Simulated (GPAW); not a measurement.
# Optical spectrum of Os, level by level

How far do the settings move the optical read-outs of Os?

Main program and level: GPAW 26.7.0; DFT, PBE, plane-wave PAW (GPAW data sets), scalar-relativistic, RPA, optical limit.

**1. The structure**

The structure is hexagonal, space group P6_3/mmc (No. 194). The conventional cell has a = 2.734 Å, b = 2.734 Å, c = 4.320 Å, α = 90.00°, β = 90.00°, γ = 120.00°. Nearest to Os lie 12 Os at 2.68 to 2.73 Å.

Structure file:

```cif
data_structure
_symmetry_space_group_name_H-M 'P 1'
_symmetry_Int_Tables_number 1
_cell_length_a 2.7341
_cell_length_b 2.7341
_cell_length_c 4.3197
_cell_angle_alpha 90.000
_cell_angle_beta 90.000
_cell_angle_gamma 120.000
_cell_volume 27.96
loop_
_atom_site_label
_atom_site_type_symbol
_atom_site_fract_x
_atom_site_fract_y
_atom_site_fract_z
_atom_site_occupancy
Os1 Os 0.66667 0.33333 0.75000 1
Os2 Os 0.33333 0.66667 0.25000 1
```

**2. Ground state**

The self-consistent density comes first; it also tells whether there is a gap, which decides the occupations and the need for a Drude term.

This step: DFT, PBE, plane-wave PAW (GPAW data sets), scalar-relativistic, ground state (GPAW 26.7.0).

The input, gs.py:

```python
from ase import Atoms
from ase.dft.bandgap import bandgap
from gpaw import GPAW, PW, FermiDirac

atoms = Atoms(['Os', 'Os'],
              cell=[[2.734100000008, 0.000000000000, 0.000000000000],
                    [-1.367050000004, 2.367800056494, 0.000000000000],
                    [0.000000000000, 0.000000000000, 4.319700000000]],
              scaled_positions=[[0.666666666667, 0.333333333333, 0.750000000000],
                                [0.333333333333, 0.666666666667, 0.250000000000]],
              pbc=[True, True, True])
atoms.calc = GPAW(mode=PW(400), xc='PBE', kpts={'size': (9, 9, 5), 'gamma': True},
                  occupations=FermiDirac(0.05), maxiter=150, txt='gs.txt')
print('energy (eV)', atoms.get_potential_energy())
print('Fermi level (eV)', atoms.calc.get_fermi_level())
print('valence electrons', atoms.calc.get_number_of_electrons())
print('gap (eV)', bandgap(atoms.calc, output=None)[0])
print('direct gap (eV)', bandgap(atoms.calc, direct=True, output=None)[0])
atoms.calc.write('gs.gpw')
```

The run is started by

```bash
> OMP_NUM_THREADS=1 python gs.py
```

Numbers of over 12 decimals in the logs are rounded to 6 here.

The log of the run:

```text
__  _  _
 | _ |_)|_||  |
 |__||  | ||/\| - 26.7.0

Versions:
  Python: 3.12.14
  ASE:    3.29.0
  Numpy:  2.5.5
  Scipy:  1.18.1
  Libxc:  7.0.0

Input parameters:
  mode=PW(ecut=400.0),
  kpts=MonkhorstPack(size=(9, 9, 5), gamma=True),
  maxiter=150,
  occupations=Occupations(name='fermi-dirac', width=0.05, fixmagmom=False),
  xc=XC(name='PBE')

Diagonalizing LCAO Hamiltonian
Converting LCAO to pw mode

          Os

[...]
| band index |      eig [eV] | occ [0-2] |
|          0 |       -30.897 |     2.000 |
|        ... |               |           |
|          8 |        12.748 |     2.000 |
|          9 |        12.748 |     2.000 |
[...]
|         19 |        29.379 |     0.000 |
|         20 |        33.213 |     0.000 |

No gap
No difference between direct/indirect transitions

--- standard output ---
energy (eV) -22.343004
Fermi level (eV) 15.992085
valence electrons 28.0
gap (eV) 0.0
direct gap (eV) 0.0
[key lines of the parts left out:]
Converged in 9 steps
Free energy:     -22.347916
dipole moment: (-0.000001, -0.000001, -0.000002)  # |e|*Ang
```

Wall time 11 s (1 thread of Arm Neoverse V1, shared host); peak memory 0.13 GiB.

Numbers from this step:

- energy: -22.34 eV
- Fermi energy: 15.99 eV
- electrons: 28

There are states at the Fermi level within the smearing, so the occupations stay smeared and the carriers get a Drude term.

**3. Bands for the response**

The response needs many more empty bands than the density does.

This step: DFT, PBE, plane-wave PAW (GPAW data sets), scalar-relativistic, bands at fixed density (GPAW 26.7.0).

The input, nscf.py:

```python
from ase.dft.bandgap import bandgap
from gpaw import GPAW, FermiDirac

calc = GPAW('gs.gpw').fixed_density(kpts={'size': (24, 24, 12), 'gamma': True}, nbands=37, convergence={'bands': 31},
                                    occupations=FermiDirac(0.05), txt='nscf.txt')
print('gap (eV)', bandgap(calc, output=None)[0])
print('direct gap (eV)', bandgap(calc, direct=True, output=None)[0])
print('top band over the Fermi level (eV)', min(calc.get_eigenvalues(kpt=k)[30] for k in range(len(calc.get_ibz_k_points()))) - calc.get_fermi_level())
calc.write('full.gpw', mode='all')
```

The run is started by

```bash
> OMP_NUM_THREADS=1 python nscf.py
```

The log of the run:

```text
Diagonalizing LCAO Hamiltonian
Converting LCAO to pw mode
convergence criteria:
- Maximum integral of absolute [eigenst]ate change: 4e-08 eV^2 / valence electron
maximum number of iterations: 150

SCF iterations
|iter     |      energy | eigst |  dens |
|iter:   1||             | +2.68 |       |
|iter:   2||             | +0.74 |       |
|iter:   3||             | -0.58 |       |
[...]
|iter:   9||             | -6.56 |       |
|iter:  10||             | -7.13 |       |
|iter:  11||             | -7.58c|       |
SCF steps: 11
  __  _  _
 | _ |_)|_||  |
 |__||  | ||/\| - 26.7.0

Versions:
  Python: 3.12.14
  ASE:    3.29.0
  Numpy:  2.5.5
  Scipy:  1.18.1
  Libxc:  7.0.0

Input parameters:
  mode=PW(ecut=400.0),
  convergence={'bands': 31},
  gpts=array([14, 14, 20]),
  kpts=MonkhorstPack(size=(24, 24, 12), gamma=True),
  maxiter=150,
  nbands=37,
  occupations=Occupations(name='fermi-dirac', width=0.05, fixmagmom=False),
  parallel={},
  xc=XC(name='PBE')

--- standard output ---
gap (eV) 0.0
direct gap (eV) 0.0
top band over the Fermi level (eV) 28.472437
```

It took 4 min on 1 thread; peak memory 0.41 GiB.

**4. Dielectric function, RPA**

Transitions between filled and empty bands, summed over the zone, give the optical response, so mesh, band count and broadening shape it.

The induced potential is part of this response.

This step: DFT, PBE, plane-wave PAW (GPAW data sets), scalar-relativistic, RPA, optical limit (GPAW 26.7.0).

The input, df.py:

```python
from gpaw.response.df import DielectricFunction

df = DielectricFunction('full.gpw', frequencies={'type': 'nonlinear', 'domega0': 0.03, 'omega2': 8},
                        ecut=30,
                        eta=0.1,
                        nbands=31,
                        rate=0.03,
                        txt='df.txt')
for direction in ['x', 'z']:
    df.get_dielectric_function(xc='RPA', direction=direction, filename=f'df_{direction}.csv')
```

The run is started by

```bash
> OMP_NUM_THREADS=1 python df.py
```

The log of the run:

```text
Using integrator: PointIntegrator
NonLinearFrequencyDescriptor(from 0.000 to 81.130 eV, 521 points)
Nonperiodic BCs:  [False False False]
Using integrator: PointIntegrator
NonLinearFrequencyDescriptor(from 0.000 to 81.130 eV, 521 points)
Nonperiodic BCs:  [False False False]
Using integrator: PointIntegrator

Calculating chi0 body with:
    Ground state adapter containing:
    Number of spins: 1
    Number of kpoints: 6912
    Number of irreducible kpoints: 667
    Number of completely occupied states: 12
    Number of partially occupied states: 16

[...]
Integral kind: spectral function wings

Calculating drude chi0 with:
    Number of frequency points:521
    Plasma frequency decay rate: 0.03 eV

    Ground state adapter containing:
    Number of spins: 1
    Number of kpoints: 6912
    Number of irreducible kpoints: 667
    Number of completely occupied states: 12
    Number of partially occupied states: 16

Symmetries of q_c:
    Direct symmetries (Uq -> q): 12
    Indirect symmetries (TUq -> q): 0
In total 12 allowed symmetries.

667 groups of equivalent kpoints. 90.350116% reduction.

Integral kind: intraband
Plasma frequency:
[[7.56+0.j 0.  +0.j 0.  +0.j]
 [0.  +0.j 7.56+0.j 0.  +0.j]
 [0.  +0.j 0.  +0.j 7.26-0.j]]
```

Elapsed: 48 s, on 1 thread; peak memory 0.22 GiB.

Read-outs, printed or worked out from the files:

* main peak of the optical conductivity above 1 eV, first axis: 2.886 eV

The Im ε has structure finer than the step of the table below, so its rows give means over 1 eV, whole bins alone (the curve runs from 0.305 to 28.4 eV). Peaks (eV: height): E ∥ x 2.9: 42.2; E ∥ z 0.9: 37.2, 2.7: 38.0.

Table of Im ε by photon energy; means over each step:

```csv
photon energy (eV),E ∥ x,E ∥ z
1,14.4,34.4
2,14.6,19.4
3,35.8,27.8
4,25.4,16.7
5,12.5,15.5
6,7.47,7.15
7,4.56,4.79
8,3.16,3.20
9,3.27,3.77
10,3.78,4.09
11,3.99,4.04
12,2.69,3.18
13,2.29,2.48
14,2.04,2.59
15,1.76,2.14
16,1.86,2.56
17,3.00,3.10
18,3.29,2.72
19,3.00,2.66
20,1.87,1.85
21,1.27,1.44
22,1.04,1.13
23,0.822,0.658
24,0.766,0.530
25,0.632,0.547
26,0.443,0.393
27,0.369,0.392
```

**5. ALDA kernel**

ALDA on top of RPA lets exchange and correlation respond too.

This step: DFT, PBE, plane-wave PAW (GPAW data sets), scalar-relativistic, linear-response TDDFT with the ALDA kernel, optical limit (GPAW 26.7.0).

Changes to df.py since step 4:

```diff
@@ -8,3 +8,3 @@
                         txt='df.txt')
-for direction in ['x', 'z']:
-    df.get_dielectric_function(xc='RPA', direction=direction, filename=f'df_{direction}.csv')
+for direction in ['x']:
+    df.get_dielectric_function(xc='ALDA', direction=direction, filename=f'df_{direction}.csv')
```

The run is started by

```bash
> OMP_NUM_THREADS=1 python df.py
```

The log of the run:

```text
Using integrator: PointIntegrator
NonLinearFrequencyDescriptor(from 0.000 to 81.130 eV, 521 points)
Nonperiodic BCs:  [False False False]
Using integrator: PointIntegrator
NonLinearFrequencyDescriptor(from 0.000 to 81.130 eV, 521 points)
Nonperiodic BCs:  [False False False]
Using integrator: PointIntegrator

Calculating chi0 body with:
    Ground state adapter containing:
    Number of spins: 1
    Number of kpoints: 6912
    Number of irreducible kpoints: 667
    Number of completely occupied states: 12
    Number of partially occupied states: 16

[...]
Integral kind: spectral function wings

Calculating drude chi0 with:
    Number of frequency points:521
    Plasma frequency decay rate: 0.03 eV

    Ground state adapter containing:
    Number of spins: 1
    Number of kpoints: 6912
    Number of irreducible kpoints: 667
    Number of completely occupied states: 12
    Number of partially occupied states: 16

Symmetries of q_c:
    Direct symmetries (Uq -> q): 12
    Indirect symmetries (TUq -> q): 0
In total 12 allowed symmetries.

667 groups of equivalent kpoints. 90.350116% reduction.

Integral kind: intraband
Plasma frequency:
[[7.56+0.j 0.  +0.j 0.  +0.j]
 [0.  +0.j 7.56+0.j 0.  +0.j]
 [0.  +0.j 0.  +0.j 7.26-0.j]]
```

The job ended after 49 s (1 thread; peak memory 0.32 GiB).

The runs together. Table of Im ε by photon energy; read off at these points:

```csv
photon energy (eV),base run,ALDA kernel
1.0,11.6,11.6
2.0,11.4,11.4
2.9,41.7,41.7
3.0,37.6,37.6
4.0,27.2,27.2
5.0,12.3,12.3
6.0,7.78,7.78
7.0,4.66,4.66
8.0,3.02,3.02
9.0,3.28,3.27
10.0,4.04,4.03
11.0,4.34,4.31
12.0,2.51,2.48
13.0,2.20,2.20
14.0,1.95,1.96
15.0,1.69,1.70
16.0,1.73,1.75
17.0,3.04,3.09
18.0,3.13,3.19
19.0,3.11,3.13
20.0,1.90,1.90
21.0,1.25,1.25
22.0,1.10,1.10
23.0,0.796,0.804
24.0,0.749,0.753
25.0,0.641,0.645
26.0,0.455,0.459
27.0,0.374,0.378
28.0,0.311,0.315
```

The conductivity's main peak above 1 eV stays at 2.89 eV, at about the same cost with the bands' step included (this step alone took 49 s, against 48 s). The two runs hold different numbers of directions, so their times don't compare closely.

**6. One more variant**

In this try the input is made faulty on purpose, to show what that does.

This step: DFT, PBE, plane-wave PAW (GPAW data sets), scalar-relativistic, RPA, optical limit (GPAW 26.7.0).

Changes to df.py since step 5:

```diff
@@ -7,4 +7,5 @@
                         rate=0.03,
+                        intraband=False,
                         txt='df.txt')
 for direction in ['x']:
-    df.get_dielectric_function(xc='ALDA', direction=direction, filename=f'df_{direction}.csv')
+    df.get_dielectric_function(xc='RPA', direction=direction, filename=f'df_{direction}.csv')
```

The run is started by

```bash
> OMP_NUM_THREADS=1 python df.py
```

The log of the run:

```text
Using integrator: PointIntegrator
NonLinearFrequencyDescriptor(from 0.000 to 81.130 eV, 521 points)
Nonperiodic BCs:  [False False False]
Using integrator: PointIntegrator
NonLinearFrequencyDescriptor(from 0.000 to 81.130 eV, 521 points)
Nonperiodic BCs:  [False False False]

Calculating chi0 body with:
    Ground state adapter containing:
    Number of spins: 1
    Number of kpoints: 6912
    Number of irreducible kpoints: 667
    Number of completely occupied states: 12
    Number of partially occupied states: 16

    Linear response parametrization:
    q_c: [0.0, 0.0, 0.0]
    Number of frequency points: 521
    Planewave cutoff: 30.0
    Number of bands: 31
    Number of planewaves: 9
    Broadening (eta): 0.1

Integrating chi0 body.

Symmetries of q_c:
    Direct symmetries (Uq -> q): 12
    Indirect symmetries (TUq -> q): 0
In total 12 allowed symmetries.

667 groups of equivalent kpoints. 90.350116% reduction.

Integral kind: spectral function

Calculating chi0 optical extensions with:
    Ground state adapter containing:
    Number of spins: 1
    Number of kpoints: 6912
    Number of irreducible kpoints: 667
    Number of completely occupied states: 12
    Number of partially occupied states: 16

    Linear response parametrization:
    Number of frequency points: 521
    Planewave cutoff: 30.0
    Number of bands: 31
    Number of planewaves: 9
    Broadening (eta): 0.1
Integrating chi0 head and wings.

Symmetries of q_c:
    Direct symmetries (Uq -> q): 12
    Indirect symmetries (TUq -> q): 0
In total 12 allowed symmetries.

667 groups of equivalent kpoints. 90.350116% reduction.

Integral kind: spectral function wings
```

Wall time 42 s (1 thread); peak memory 0.22 GiB.

The run finished. A setting was moved off its sound value on purpose, so it serves as a test and not as the result.

The fault put into the input: the carriers' term left out of a metal.

The cure is to go back to the base run's input.

The conductivity's main peak above 1 eV stays at 2.89 eV, at about the same cost with the bands' step included (this step alone took 42 s, against 48 s).

The runs together. The Im ε by photon energy; read off at these points:

```csv
photon energy (eV),sound run,this run
0.4,76.0,22.9
1.0,11.6,8.21
2.0,11.4,11.0
2.9,41.7,41.6
3.0,37.6,37.5
4.0,27.2,27.1
5.0,12.3,12.2
6.0,7.78,7.76
7.0,4.66,4.65
8.0,3.02,3.01
9.0,3.28,3.27
10.0,4.04,4.03
11.0,4.34,4.33
12.0,2.51,2.51
13.0,2.20,2.20
14.0,1.95,1.95
15.0,1.69,1.69
16.0,1.73,1.73
17.0,3.04,3.04
18.0,3.13,3.13
19.0,3.11,3.11
20.0,1.90,1.90
21.0,1.25,1.25
22.0,1.10,1.09
23.0,0.796,0.796
24.0,0.749,0.748
25.0,0.641,0.641
26.0,0.455,0.455
27.0,0.374,0.374
28.0,0.311,0.310
```

**7. Tetrahedron sum**

Tetrahedron integration interpolates energies linearly between mesh points.

Changes to df.py since step 6:

```diff
@@ -6,4 +6,4 @@
                         nbands=31,
+                        integrationmode='tetrahedron integration',
                         rate=0.03,
-                        intraband=False,
                         txt='df.txt')
```

The run is started by

```bash
> OMP_NUM_THREADS=1 python df.py
```

The log of the run:

```text
Using integrator: TetrahedronIntegrator
NonLinearFrequencyDescriptor(from 0.000 to 81.130 eV, 521 points)
Nonperiodic BCs:  [False False False]
Using integrator: TetrahedronIntegrator
NonLinearFrequencyDescriptor(from 0.000 to 81.130 eV, 521 points)
Nonperiodic BCs:  [False False False]
Using integrator: TetrahedronIntegrator

Calculating chi0 body with:
    Ground state adapter containing:
    Number of spins: 1
    Number of kpoints: 6912
    Number of irreducible kpoints: 667
    Number of completely occupied states: 12
    Number of partially occupied states: 16

[...]
In total 12 allowed symmetries.

667 groups of equivalent kpoints. 90.350116% reduction.

Calculating drude chi0 with:
    Number of frequency points:521
    Plasma frequency decay rate: 0.03 eV

    Ground state adapter containing:
    Number of spins: 1
    Number of kpoints: 6912
    Number of irreducible kpoints: 667
    Number of completely occupied states: 12
    Number of partially occupied states: 16

Symmetries of q_c:
    Direct symmetries (Uq -> q): 12
    Indirect symmetries (TUq -> q): 0
In total 12 allowed symmetries.

667 groups of equivalent kpoints. 90.350116% reduction.

Plasma frequency:
[[7.04+0.j 0.  +0.j 0.  +0.j]
 [0.  +0.j 7.04+0.j 0.  +0.j]
 [0.  +0.j 0.  +0.j 7.89+0.j]]
```

Elapsed: 75 s, on 1 thread; peak memory 0.23 GiB.

Numbers from this step:

| Property | Result |
| --- | --- |
| main peak of the optical conductivity above 1 eV, first axis | 2.913 eV |

The tetrahedron sum gives smoother curves; where it departs from the point sum, at least one of the two isn't converged on this mesh.

The runs together. Table of Im ε by photon energy; read off at these points:

```csv
photon energy (eV),base run,tetrahedron sum
1.0,11.6,12.0
2.0,11.4,11.4
2.9,41.7,40.9
3.0,37.6,38.5
4.0,27.2,27.0
5.0,12.3,12.5
6.0,7.78,7.75
7.0,4.66,4.58
8.0,3.02,3.17
9.0,3.28,3.25
10.0,4.04,3.91
11.0,4.34,4.43
12.0,2.51,2.76
13.0,2.20,2.33
14.0,1.95,2.00
15.0,1.69,1.75
16.0,1.73,1.77
17.0,3.04,2.99
18.0,3.13,3.22
19.0,3.11,3.16
20.0,1.90,1.84
21.0,1.25,1.28
22.0,1.10,1.05
23.0,0.796,0.797
24.0,0.749,0.770
25.0,0.641,0.634
26.0,0.455,0.446
27.0,0.374,0.372
28.0,0.311,0.291
```

The conductivity's main peak above 1 eV goes from 2.89 to 2.91 eV, at about the same cost with the bands' step included (this step alone took 75 s, against 48 s). The two runs hold different numbers of directions, so their times don't compare closely.

**8. Broadening, 0.02 eV**

The broadening is typed; it stands in for lifetimes and for the finite mesh, and it sets peak heights.

Changes to df.py since step 7:

```diff
@@ -4,5 +4,4 @@
                         ecut=30,
-                        eta=0.1,
+                        eta=0.02,
                         nbands=31,
-                        integrationmode='tetrahedron integration',
                         rate=0.03,
```

The run is started by

```bash
> OMP_NUM_THREADS=1 python df.py
```

The log of the run:

```text
Using integrator: PointIntegrator
NonLinearFrequencyDescriptor(from 0.000 to 81.130 eV, 521 points)
Nonperiodic BCs:  [False False False]
Using integrator: PointIntegrator
NonLinearFrequencyDescriptor(from 0.000 to 81.130 eV, 521 points)
Nonperiodic BCs:  [False False False]
Using integrator: PointIntegrator

Calculating chi0 body with:
    Ground state adapter containing:
    Number of spins: 1
    Number of kpoints: 6912
    Number of irreducible kpoints: 667
    Number of completely occupied states: 12
    Number of partially occupied states: 16

[...]
Integral kind: spectral function wings

Calculating drude chi0 with:
    Number of frequency points:521
    Plasma frequency decay rate: 0.03 eV

    Ground state adapter containing:
    Number of spins: 1
    Number of kpoints: 6912
    Number of irreducible kpoints: 667
    Number of completely occupied states: 12
    Number of partially occupied states: 16

Symmetries of q_c:
    Direct symmetries (Uq -> q): 12
    Indirect symmetries (TUq -> q): 0
In total 12 allowed symmetries.

667 groups of equivalent kpoints. 90.350116% reduction.

Integral kind: intraband
Plasma frequency:
[[7.56+0.j 0.  +0.j 0.  +0.j]
 [0.  +0.j 7.56+0.j 0.  +0.j]
 [0.  +0.j 0.  +0.j 7.26-0.j]]
```

Run time: 47 s. Hardware: 1 thread; peak memory 0.22 GiB.

The sum runs over mesh points 0.12 Å⁻¹ apart with no interpolation, so peaks are partly noise of the mesh, and the Drude plasma energy, a sum over the Fermi surface, isn't converged.

The runs together. Im ε against photon energy; read off at these points:

```csv
photon energy (eV),base run,"broadening, 0.02 eV"
1.0,11.6,13.5
2.0,11.4,11.4
2.9,41.7,52.2
3.0,37.6,35.2
4.0,27.2,30.1
5.0,12.3,12.2
6.0,7.78,7.81
7.0,4.66,4.63
8.0,3.02,2.82
9.0,3.28,3.17
10.0,4.04,4.30
11.0,4.34,4.56
12.0,2.51,2.26
13.0,2.20,2.06
14.0,1.95,1.89
15.0,1.69,1.60
16.0,1.73,1.63
17.0,3.04,3.08
18.0,3.13,3.08
19.0,3.11,3.24
20.0,1.90,1.92
21.0,1.25,1.21
22.0,1.10,1.14
23.0,0.796,0.768
24.0,0.749,0.726
25.0,0.641,0.640
26.0,0.455,0.454
27.0,0.374,0.367
28.0,0.311,0.313
```

**9. What came out**

```yaml
main_peak_of_the_optical_conductivity_above_1_ev_first_axis: 2.89 eV
```

The conductivity's main peak above 1 eV changes by under 1 % in “tetrahedron sum” and “ALDA kernel”. The carriers' damping of 0.03 eV is typed, not computed; it shapes the response at the lowest energies. Spin-orbit coupling is left out although heavy atoms are present. The sum runs over mesh points, so small or evenly spaced maxima can still be ripples of the mesh. The curves end at 28 eV, about where the summed bands run out. In this version of GPAW the matrix elements of the optical limit are incomplete, which can lower ε − 1 by up to a tenth where first-row anions or d states rule, and shift it by more in d metals. GPAW's carrier term has the form −ωp²/(ω + i·rate)², which damps like twice the rate and fails at low energy, so the curves leave the lowest energies out.

[Machine, clock and banner lines and Python warnings are left out of the logs.]

[Logs are printed without paths, hosts, clocks, repeated set-up lines and the standing remarks that a program may print on its own settings, such as how far it seeks lower states.]

[Hosts, paths, dates, database ids (printed as entryN), source tags and the programs' standing remarks are cut or masked in the printed files.]
